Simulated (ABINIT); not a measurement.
# Zero-point renormalisation of the gap of SiC (scaled on purpose to 1.04 of the tabulated volume) by perturbation theory

Wanted: Fan–Migdal and Debye–Waller terms at the band edges of SiC (scaled on purpose to 1.04 of the tabulated volume), and their convergence with the wavevector mesh.

Method: DFT PBE, scalar-relativistic, plane waves, PseudoDojo norm-conserving pseudopotentials, in ABINIT 10.8.3.

This is a report of a sequence of runs, with most program output left out.

## (1) The starting structure

Symmetry: F-43m, No. 216, cubic system. The conventional cell has a = 4.415 Å, b = 4.415 Å, c = 4.415 Å, α = 90.00°, β = 90.00°, γ = 90.00°. Si has 4 C at 1.91 Å nearest. C has 4 Si at 1.91 Å nearest. Farther neighbours are not listed.

## (2) Ground state

The ground state, with its potential written out for the Sternheimer part of the self-energy.

The input, gs.abi:

```
# ground state
tolvrs 1.0d-16
prtden 1
prtwf 1

# basis, mesh and filling
ecut 41.0
ngkpt 8 8 8
nshiftk 1
shiftk 0.0 0.0 0.0
istwfk *1
occopt 1
nband 4
nstep 100
diemac 9.0
prtebands 0
prtgsr 0

# cell and atoms
acell 3*1.0 Angstrom
rprim 
    -2.207674341 0.0 2.207674341
    0.0 2.207674341 2.207674341
    -2.207674341 2.207674341 0.0
ntypat 2
znucl 14 6
natom 2
typat 1 2
xred 
    0.0 0.0 0.0
    0.25 0.25 0.25
pp_dirpath "./pseudo"
pseudos "Si.upf, C.upf"

prtpot 1
```

Launch:

```bash
OMP_NUM_THREADS=1 mpirun -n 5 abinit gs.abi > gs.log
```

Run time: 7.3 s. Hardware: 5 MPI ranks of Intel Xeon at 2.80GHz (Skylake/Cascade Lake), shared host; peak memory 0.08 GiB.

Numbers from this step:

- free energy: -279.4540 eV
- volume per atom: 10.76 Å³
- pressure: -4.923 GPa

The run ends at a pressure of -4.92 GPa.

## (3) Phonons and first-order potentials

Phonons and first-order potentials on the 4×4×4 mesh, with the field response for the long-range dipole terms.

The input, dfpt.abi:

```
ndtset 9

# common to the responses
getwfk_filepath "gso_WFK"
nqpt 1
kptopt 3
rfphon 1
rfatpol 1 2
rfdir 1 1 1
tolvrs 1.0d-08
prtpot 1
prtwf 0
prepgkk 0

# d/dk
qpt1 0.0 0.0 0.0
kptopt1 2
rfphon1 0
rfelfd1 2
iscf1 -3
tolvrs1 0.0
tolwfr1 1.0d-18
prtwf1 1
prtpot1 0

# zone centre: displacements and field
qpt2 0.0 0.0 0.0
kptopt2 2
rfelfd2 3
getddk2 1

# the other wavevectors
qpt3 0.25 0.0 0.0
qpt4 0.5 0.0 0.0
qpt5 0.25 0.25 0.0
qpt6 0.5 0.25 0.0
qpt7 -0.25 0.25 0.0
qpt8 0.5 0.5 0.0
qpt9 -0.25 0.5 0.25
getwfq_filepath3 "gso_WFK"
getwfq_filepath4 "gso_WFK"
getwfq_filepath5 "gso_WFK"
getwfq_filepath6 "gso_WFK"
getwfq_filepath7 "gso_WFK"
getwfq_filepath8 "gso_WFK"
getwfq_filepath9 "gso_WFK"

# basis, mesh and filling
ecut 41.0
ngkpt 8 8 8
nshiftk 1
shiftk 0.0 0.0 0.0
istwfk *1
occopt 1
nband 4
nstep 100
diemac 9.0
prtebands 0
prtgsr 0

# cell and atoms
acell 3*1.0 Angstrom
rprim 
    -2.207674341 0.0 2.207674341
    0.0 2.207674341 2.207674341
    -2.207674341 2.207674341 0.0
ntypat 2
znucl 14 6
natom 2
typat 1 2
xred 
    0.0 0.0 0.0
    0.25 0.25 0.25
pp_dirpath "./pseudo"
pseudos "Si.upf, C.upf"
```

Launch:

```bash
OMP_NUM_THREADS=1 mpirun -n 5 abinit dfpt.abi > dfpt.log
```

Run time: 28 min. Hardware: 5 MPI ranks; peak memory 0.14 GiB.

ε∞:

```
7.17 0.00 0.00
0.00 7.17 0.00
0.00 0.00 7.17
```

The ε∞ is isotropic, 7.17.

## (4) Bands for the sum, k-mesh 4×4×4

The sum over wavevectors needs wavefunctions at k + q, with a few empty bands.

The input, nscf4_14.abi:

```
# bands on the mesh of the sum
iscf -2
getden_filepath "gso_DEN"
tolwfr 1.0d-16
nbdbuf 4
prtwf 1

# basis, mesh and filling
ecut 41.0
ngkpt 4 4 4
nshiftk 1
shiftk 0.0 0.0 0.0
istwfk *1
occopt 1
nband 18
nstep 100
diemac 9.0
prtebands 0
prtgsr 0

# cell and atoms
acell 3*1.0 Angstrom
rprim 
    -2.207674341 0.0 2.207674341
    0.0 2.207674341 2.207674341
    -2.207674341 2.207674341 0.0
ntypat 2
znucl 14 6
natom 2
typat 1 2
xred 
    0.0 0.0 0.0
    0.25 0.25 0.25
pp_dirpath "./pseudo"
pseudos "Si.upf, C.upf"
```

Launch:

```bash
OMP_NUM_THREADS=1 mpirun -n 5 abinit nscf4_14.abi > nscf4_14.log
```

The job ended after 5.7 s (5 MPI ranks; peak memory 0.07 GiB; 27 s of CPU time).

Numbers from this step:

- gap on the mesh of this run: 1.396 eV

## (5) The electron–phonon self-energy, k-mesh 4×4×4, fine mesh 4×4×4

The Fan–Migdal and Debye–Waller terms at the band edges. High empty bands enter by the Sternheimer equation, and the divergence of polar coupling at the zone centre is integrated analytically.

The input, eph_q4.abi:

```
# electron-phonon self-energy
optdriver 7
eph_task 4
getddb_filepath "merged_DDB"
getdvdb_filepath "merged_DVDB"
getwfk_filepath "nscf4_14o_WFK"
getpot_filepath "gso_POT"
ddb_ngqpt 4 4 4
eph_ngqpt_fine 4 4 4
eph_stern 1
eph_intmeth 1
zcut 0.01 eV
tmesh 0.0 100.0 9
gw_qprange 0
symsigma 1
eph_frohl_ntheta 12
nfreqsp 241
freqspmax 2.4 eV
prtphdos 0
mixprec 1
boxcutmin 1.1
tolwfr 1.0d-14

# basis, mesh and filling
ecut 41.0
ngkpt 4 4 4
nshiftk 1
shiftk 0.0 0.0 0.0
istwfk *1
occopt 1
nband 14
nstep 100
diemac 9.0
prtebands 0
prtgsr 0

# cell and atoms
acell 3*1.0 Angstrom
rprim 
    -2.207674341 0.0 2.207674341
    0.0 2.207674341 2.207674341
    -2.207674341 2.207674341 0.0
ntypat 2
znucl 14 6
natom 2
typat 1 2
xred 
    0.0 0.0 0.0
    0.25 0.25 0.25
pp_dirpath "./pseudo"
pseudos "Si.upf, C.upf"
```

The input, mrgddb.in:

```
merged_DDB
merged
8
dfpto_DS2_DDB
dfpto_DS3_DDB
dfpto_DS4_DDB
dfpto_DS5_DDB
dfpto_DS6_DDB
dfpto_DS7_DDB
dfpto_DS8_DDB
dfpto_DS9_DDB
```

The input, mrgdv.in:

```
merged_DVDB
merged
28
dfpto_DS2_POT1
dfpto_DS2_POT4
dfpto_DS3_POT1
dfpto_DS3_POT2
dfpto_DS3_POT4
dfpto_DS3_POT5
dfpto_DS4_POT1
dfpto_DS4_POT2
dfpto_DS4_POT4
dfpto_DS4_POT5
dfpto_DS5_POT1
dfpto_DS5_POT4
dfpto_DS6_POT1
dfpto_DS6_POT2
dfpto_DS6_POT3
dfpto_DS6_POT4
dfpto_DS6_POT5
dfpto_DS6_POT6
dfpto_DS7_POT1
dfpto_DS7_POT3
dfpto_DS7_POT4
dfpto_DS7_POT6
dfpto_DS8_POT1
dfpto_DS8_POT4
dfpto_DS9_POT1
dfpto_DS9_POT2
dfpto_DS9_POT4
dfpto_DS9_POT5
```

Launch:

```bash
OMP_NUM_THREADS=1 mpirun -n 5 abinit eph_q4.abi > eph_q4.log
```

Run time: 5.1 s. Hardware: 5 MPI ranks; peak memory 0.08 GiB; 24 s of CPU time.

Bands 1 to 4 are filled; E_QP and Z are left blank where the level sits near a pole and the linearised equation fails. Self energy, by row:

```csv
T (K),k1,k2,k3,band,E_KS (eV),E_QP (eV),E_QP - E_KS (eV),Re Sigma(E_KS) (eV),Im Sigma(E_KS) (eV),Z,Fan-Migdal (eV),Debye-Waller (eV)
0,0,0,0,2,6.45,6.559,0.108,0.139,-0.001,0.782,-1.304,1.443
0,0,0,0,3,6.45,6.559,0.108,0.139,-0.001,0.782,-1.304,1.443
0,0,0,0,4,6.45,6.559,0.108,0.139,-0.001,0.782,-1.304,1.443
0,0,0,0,5,12.22,-,-,0.099,-0.13,-,-0.169,0.268
300,0,0,0,2,6.45,6.566,0.115,0.15,-0.001,0.767,-1.669,1.82
300,0,0,0,3,6.45,6.566,0.115,0.15,-0.001,0.767,-1.669,1.82
300,0,0,0,4,6.45,6.566,0.115,0.15,-0.001,0.767,-1.669,1.82
300,0,0,0,5,12.22,-,-,0.095,-0.134,-,-0.246,0.341
600,0,0,0,2,6.45,6.583,0.132,0.188,-0.001,0.706,-2.584,2.772
600,0,0,0,3,6.45,6.583,0.132,0.188,-0.001,0.706,-2.584,2.772
600,0,0,0,4,6.45,6.583,0.132,0.188,-0.001,0.706,-2.584,2.772
600,0,0,0,5,12.22,-,-,0.104,-0.153,-,-0.418,0.522
0,0.5,0.5,0,3,3.337,3.414,0.077,0.092,-0.002,0.831,-0.791,0.883
0,0.5,0.5,0,4,3.337,3.414,0.077,0.092,-0.002,0.831,-0.791,0.883
0,0.5,0.5,0,5,7.847,7.756,-0.091,-0.14,-0.006,0.648,-0.21,0.07
300,0.5,0.5,0,3,3.337,3.419,0.082,0.101,-0.002,0.81,-1.016,1.117
300,0.5,0.5,0,4,3.337,3.419,0.082,0.101,-0.002,0.81,-1.016,1.117
300,0.5,0.5,0,5,7.847,7.756,-0.091,-0.146,-0.006,0.622,-0.243,0.097
600,0.5,0.5,0,3,3.337,3.426,0.09,0.121,-0.003,0.738,-1.584,1.706
600,0.5,0.5,0,4,3.337,3.426,0.09,0.121,-0.003,0.738,-1.584,1.706
600,0.5,0.5,0,5,7.847,7.76,-0.087,-0.163,-0.009,0.532,-0.322,0.159
```

Non-adiabatic Allen-Heine-Cardona theory, fixed cell. Shift of the fundamental gap, on the mass shell against temperature:

```csv
temperature (K),"shift of the fundamental gap, on the mass shell (meV)"
0,-279
100,-279
200,-285
300,-296
400,-312
500,-331
600,-351
700,-372
800,-395
```

## (6) The electron–phonon self-energy, k-mesh 8×8×8, fine mesh 8×8×8

A denser mesh for the sum, with the potentials interpolated from the coarse one.

eph_q8.abi, as its differences from eph_q4.abi of step 5:

```diff
@@ -5,6 +5,6 @@
 getdvdb_filepath "merged_DVDB"
-getwfk_filepath "nscf4_14o_WFK"
+getwfk_filepath "nscf8_14o_WFK"
 getpot_filepath "gso_POT"
 ddb_ngqpt 4 4 4
-eph_ngqpt_fine 4 4 4
+eph_ngqpt_fine 8 8 8
 eph_stern 1
@@ -25,3 +25,3 @@
 ecut 41.0
-ngkpt 4 4 4
+ngkpt 8 8 8
 nshiftk 1
```

Launch:

```bash
OMP_NUM_THREADS=1 mpirun -n 5 abinit eph_q8.abi > eph_q8.log
```

It took 13 s on 5 MPI ranks; peak memory 0.11 GiB.

Bands 1 to 4 are filled; E_QP and Z are left blank where the level sits near a pole and the linearised equation fails. Self energy, by row:

```csv
T (K),k1,k2,k3,band,E_KS (eV),E_QP (eV),E_QP - E_KS (eV),Re Sigma(E_KS) (eV),Im Sigma(E_KS) (eV),Z,Fan-Migdal (eV),Debye-Waller (eV)
0,0,0,0,2,6.45,6.551,0.1,0.116,-0.001,0.862,-1.355,1.471
0,0,0,0,3,6.45,6.551,0.1,0.116,-0.001,0.862,-1.355,1.471
0,0,0,0,4,6.45,6.551,0.1,0.116,-0.001,0.862,-1.355,1.471
0,0,0,0,5,12.22,-,-,-0.061,-0.022,-,-0.334,0.274
300,0,0,0,2,6.45,6.56,0.109,0.132,-0.002,0.829,-1.796,1.928
300,0,0,0,3,6.45,6.56,0.109,0.132,-0.002,0.829,-1.796,1.928
300,0,0,0,4,6.45,6.56,0.109,0.132,-0.002,0.829,-1.796,1.928
300,0,0,0,5,12.22,-,-,-0.075,-0.025,-,-0.436,0.361
600,0,0,0,2,6.45,6.58,0.129,0.181,-0.004,0.712,-2.803,2.984
600,0,0,0,3,6.45,6.58,0.129,0.181,-0.004,0.712,-2.803,2.984
600,0,0,0,4,6.45,6.58,0.129,0.181,-0.004,0.712,-2.803,2.984
600,0,0,0,5,12.22,-,-,-0.11,-0.034,-,-0.671,0.562
0,0.5,0.5,0,3,3.337,3.354,0.017,0.032,-0.042,0.549,-0.869,0.901
0,0.5,0.5,0,4,3.337,3.354,0.017,0.032,-0.042,0.549,-0.869,0.901
0,0.5,0.5,0,5,7.847,7.775,-0.072,-0.079,-0.001,0.91,-0.151,0.072
300,0.5,0.5,0,3,3.337,3.353,0.017,0.033,-0.045,0.503,-1.151,1.184
300,0.5,0.5,0,4,3.337,3.353,0.017,0.033,-0.045,0.503,-1.151,1.184
300,0.5,0.5,0,5,7.847,7.769,-0.078,-0.087,-0.001,0.898,-0.191,0.104
600,0.5,0.5,0,3,3.337,-,-,0.038,-0.057,-,-1.799,1.837
600,0.5,0.5,0,4,3.337,-,-,0.038,-0.057,-,-1.799,1.837
600,0.5,0.5,0,5,7.847,7.753,-0.094,-0.109,-0.002,0.857,-0.282,0.172
```

Non-adiabatic Allen-Heine-Cardona theory, fixed cell. Table of shift of the fundamental gap, on the mass shell by temperature:

```csv
temperature (K),"shift of the fundamental gap, on the mass shell (meV)"
0,-195
100,-196
200,-204
300,-219
400,-239
500,-263
600,-290
700,-319
800,-349
```

On the mass shell the zero-point shift moves by +84 meV from the mesh before.

## (7) The electron–phonon self-energy, k-mesh 16×16×16, fine mesh 16×16×16

eph_q16.abi, as its differences from eph_q8.abi of step 6:

```diff
@@ -5,6 +5,6 @@
 getdvdb_filepath "merged_DVDB"
-getwfk_filepath "nscf8_14o_WFK"
+getwfk_filepath "nscf16_14o_WFK"
 getpot_filepath "gso_POT"
 ddb_ngqpt 4 4 4
-eph_ngqpt_fine 8 8 8
+eph_ngqpt_fine 16 16 16
 eph_stern 1
@@ -25,3 +25,3 @@
 ecut 41.0
-ngkpt 8 8 8
+ngkpt 16 16 16
 nshiftk 1
```

Launch:

```bash
OMP_NUM_THREADS=1 mpirun -n 5 abinit eph_q16.abi > eph_q16.log
```

The job ended after 27 s (5 MPI ranks; peak memory 0.15 GiB).

Bands 1 to 4 are filled; E_QP and Z are left blank where the level sits near a pole and the linearised equation fails. Self energy, by row:

```csv
T (K),k1,k2,k3,band,E_KS (eV),E_QP (eV),E_QP - E_KS (eV),Re Sigma(E_KS) (eV),Im Sigma(E_KS) (eV),Z,Fan-Migdal (eV),Debye-Waller (eV)
0,0,0,0,2,6.45,6.541,0.09,0.109,-0.002,0.825,-1.371,1.48
0,0,0,0,3,6.45,6.541,0.09,0.109,-0.002,0.825,-1.371,1.48
0,0,0,0,4,6.45,6.541,0.09,0.109,-0.002,0.825,-1.371,1.48
0,0,0,0,5,12.22,-,-,-0.116,-0.024,-,-0.391,0.275
300,0,0,0,2,6.45,6.554,0.104,0.126,-0.004,0.825,-1.866,1.992
300,0,0,0,3,6.45,6.554,0.104,0.126,-0.004,0.825,-1.866,1.992
300,0,0,0,4,6.45,6.554,0.104,0.126,-0.004,0.825,-1.866,1.992
300,0,0,0,5,12.22,-,-,-0.146,-0.032,-,-0.52,0.373
600,0,0,0,2,6.45,6.618,0.168,0.173,-0.013,0.97,-2.939,3.112
600,0,0,0,3,6.45,6.618,0.168,0.173,-0.013,0.97,-2.939,3.112
600,0,0,0,4,6.45,6.618,0.168,0.173,-0.013,0.97,-2.939,3.112
600,0,0,0,5,12.22,-,-,-0.218,-0.052,-,-0.804,0.586
0,0.5,0.5,0,3,3.337,3.351,0.015,0.025,-0.073,0.579,-0.881,0.906
0,0.5,0.5,0,4,3.337,3.351,0.015,0.025,-0.073,0.579,-0.881,0.906
0,0.5,0.5,0,5,7.847,7.786,-0.061,-0.065,-0.001,0.939,-0.137,0.073
300,0.5,0.5,0,3,3.337,3.35,0.014,0.025,-0.081,0.55,-1.199,1.224
300,0.5,0.5,0,4,3.337,3.35,0.014,0.025,-0.081,0.55,-1.199,1.224
300,0.5,0.5,0,5,7.847,7.779,-0.068,-0.073,-0.001,0.927,-0.181,0.108
600,0.5,0.5,0,3,3.337,-,-,0.027,-0.11,-,-1.888,1.916
600,0.5,0.5,0,4,3.337,-,-,0.027,-0.11,-,-1.888,1.916
600,0.5,0.5,0,5,7.847,7.758,-0.088,-0.1,-0.001,0.884,-0.28,0.18
```

Non-adiabatic Allen-Heine-Cardona theory, fixed cell. Shift of the fundamental gap, on the mass shell against temperature:

```csv
temperature (K),"shift of the fundamental gap, on the mass shell (meV)"
0,-174
100,-175
200,-184
300,-199
400,-221
500,-245
600,-273
700,-302
800,-332
```

On the mass shell the zero-point shift moves by +21 meV from the mesh before.

## (8) Bands for the sum, k-mesh 24×24×24

Against step 4, at the same geometry, the k-mesh changes.

nscf24_14.abi, as its differences from nscf4_14.abi of step 4:

```diff
@@ -9,3 +9,3 @@
 ecut 41.0
-ngkpt 4 4 4
+ngkpt 24 24 24
 nshiftk 1
```

The mesh is denser.

Launch:

```bash
OMP_NUM_THREADS=1 mpirun -n 5 abinit nscf24_14.abi > nscf24_14.log
```

The job ended after 2.2 min (5 MPI ranks; peak memory 0.12 GiB).

## (9) Self-energy, k-mesh 24×24×24, fine mesh 24×24×24

eph_q24.abi, as its differences from eph_q16.abi of step 7:

```diff
@@ -5,6 +5,6 @@
 getdvdb_filepath "merged_DVDB"
-getwfk_filepath "nscf16_14o_WFK"
+getwfk_filepath "nscf24_14o_WFK"
 getpot_filepath "gso_POT"
 ddb_ngqpt 4 4 4
-eph_ngqpt_fine 16 16 16
+eph_ngqpt_fine 24 24 24
 eph_stern 1
@@ -25,3 +25,3 @@
 ecut 41.0
-ngkpt 16 16 16
+ngkpt 24 24 24
 nshiftk 1
```

Launch:

```bash
OMP_NUM_THREADS=1 mpirun -n 5 abinit eph_q24.abi > eph_q24.log
```

Run time: 1.8 min. Hardware: 5 MPI ranks; peak memory 0.26 GiB; 8.9 min of CPU time.

Bands 1 to 4 are filled; E_QP and Z are left blank where the level sits near a pole and the linearised equation fails. Self energy, by row:

```csv
T (K),k1,k2,k3,band,E_KS (eV),E_QP (eV),E_QP - E_KS (eV),Re Sigma(E_KS) (eV),Im Sigma(E_KS) (eV),Z,Fan-Migdal (eV),Debye-Waller (eV)
0,0,0,0,2,6.45,6.538,0.087,0.108,-0.002,0.805,-1.373,1.481
0,0,0,0,3,6.45,6.538,0.087,0.108,-0.002,0.805,-1.373,1.481
0,0,0,0,4,6.45,6.538,0.087,0.108,-0.002,0.805,-1.373,1.481
0,0,0,0,5,12.22,12.14,-0.077,-0.119,-0.062,0.646,-0.395,0.276
300,0,0,0,2,6.45,6.55,0.099,0.125,-0.005,0.791,-1.889,2.014
300,0,0,0,3,6.45,6.55,0.099,0.125,-0.005,0.791,-1.889,2.014
300,0,0,0,4,6.45,6.55,0.099,0.125,-0.005,0.791,-1.889,2.014
300,0,0,0,5,12.22,12.14,-0.079,-0.146,-0.086,0.541,-0.524,0.377
600,0,0,0,2,6.45,6.578,0.128,0.173,-0.017,0.739,-2.983,3.156
600,0,0,0,3,6.45,6.578,0.128,0.173,-0.017,0.739,-2.983,3.156
600,0,0,0,4,6.45,6.578,0.128,0.173,-0.017,0.739,-2.983,3.156
600,0,0,0,5,12.22,-,-,-0.209,-0.149,-,-0.803,0.594
0,0.5,0.5,0,3,3.337,3.356,0.02,0.036,-0.072,0.542,-0.871,0.907
0,0.5,0.5,0,4,3.337,3.356,0.02,0.036,-0.072,0.542,-0.871,0.907
0,0.5,0.5,0,5,7.847,7.789,-0.058,-0.063,-0.001,0.925,-0.135,0.073
300,0.5,0.5,0,3,3.337,3.359,0.022,0.039,-0.087,0.58,-1.198,1.237
300,0.5,0.5,0,4,3.337,3.359,0.022,0.039,-0.087,0.58,-1.198,1.237
300,0.5,0.5,0,5,7.847,7.781,-0.065,-0.072,-0.002,0.905,-0.182,0.109
600,0.5,0.5,0,3,3.337,3.363,0.026,0.043,-0.13,0.606,-1.9,1.943
600,0.5,0.5,0,4,3.337,3.363,0.026,0.043,-0.13,0.606,-1.9,1.943
600,0.5,0.5,0,5,7.847,7.765,-0.082,-0.105,-0.007,0.78,-0.288,0.183
```

Non-adiabatic Allen-Heine-Cardona theory, fixed cell. Table of shift of the fundamental gap, on the mass shell by temperature:

```csv
temperature (K),"shift of the fundamental gap, on the mass shell (meV)"
0,-171
100,-173
200,-181
300,-197
400,-220
500,-247
600,-278
700,-309
800,-343
```

On the mass shell the zero-point shift moves by +3 meV from the mesh before.

(Part 1 of 2 ends here.)

[Launcher and loader lines and one remark on files are left out of these logs.]

[Logs are printed without paths, hosts, clocks, repeated set-up lines and the standing remarks that a program may print on its own settings, such as how far it seeks lower states.]

[Hosts, paths, dates, database ids (printed as entryN), source tags and the programs' standing remarks are cut or masked in the printed files.]
